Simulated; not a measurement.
The system is MnBi2Te4, space group R-3m.

```xyz
14
Lattice="2.1669 1.2510 13.6368 -2.1669 1.2510 13.6368 0.0000 -5.0041 27.2735" Properties=species:S:1:pos:R:3 pbc="T T T"
Mn    0.0000    0.0000    0.0000
Mn    0.0000   -2.5021   13.6368
Bi    0.0000    0.0000   17.3828
Bi    0.0000   -2.5021   31.0196
Bi    0.0000    0.0000   23.5275
Bi    0.0000   -2.5021   37.1643
Te    0.0000    0.0000    5.4533
Te    0.0000   -2.5021   19.0901
Te    0.0000    0.0000   35.4570
Te    0.0000   -2.5021   49.0937
Te    0.0000    0.0000   12.0440
Te    0.0000   -2.5021   25.6808
Te    0.0000    0.0000   28.8663
Te    0.0000   -2.5021   42.5031
```

Computed with an electronic-structure code: PBEsol with U = 4 eV on Mn d; plane-wave spin-polarised DFT, collinear, default PAW files, self-consistent single point. Settings: cutoff 420 eV, 8×8×4 k-mesh, Fermi-Dirac occupations, smearing width 0.1 eV, search for lower states off, initial order antiferro q=(0,0,1/2) +-, supercell matrix ([1, 0, 0], [0, 1, 0], [0, 0, 2]), start orbitals matrices of the lowest run so far, PAW set soft 2, starting moments on Mn, summing to 0 μB. Functional: PBEsol with U = 4 eV on Mn d. The cell is a database entry; whether it is the phase that this substance takes at low temperature was not checked, so the results belong to this structure alone. The program's own search for lower states was off in the run that this rests on.

Q: Predict the site moment.

Opposed moments of equal size cancel, so the cell has no net moment. Symmetry leaves 4 kinds of site among the 14 atoms, and equivalent atoms carry values of equal size. Of the site moment by atom, the largest in size is 4.60 μB, on Mn1.

Site moment by atom:

```
atom  site moment (μB)
 Mn1              4.60
 Mn2             -4.60
 Bi3             -0.02
 Bi4              0.02
 Bi5              0.02
 Bi6             -0.02
 Te7             -0.01
 Te8              0.01
 Te9              0.01
Te10             -0.01
Te11              0.00
Te12              0.00
Te13              0.00
Te14              0.00
```

Measured cost: 2.8 min on 4 threads of Arm Neoverse V1, shared host (SCF, PBEsol+U, spin-polarised, MnBi2Te4, 14 atoms, k-mesh 8×8×4, cutoff 420 eV).

[Logs and program files are shortened in this print: banners, set-up blocks, solver, clock and traceback lines can be left out without a mark of their own.]

[Logs are printed without paths, hosts, clocks, repeated set-up lines and the standing remarks that a program may print on its own settings, such as how far it seeks lower states.]

[Hosts, paths, dates, database ids (printed as entryN), source tags and the programs' standing remarks are cut or masked in the printed files.]

[Where a cell is said to come from a database of computed structures, the database is the Materials Project.]
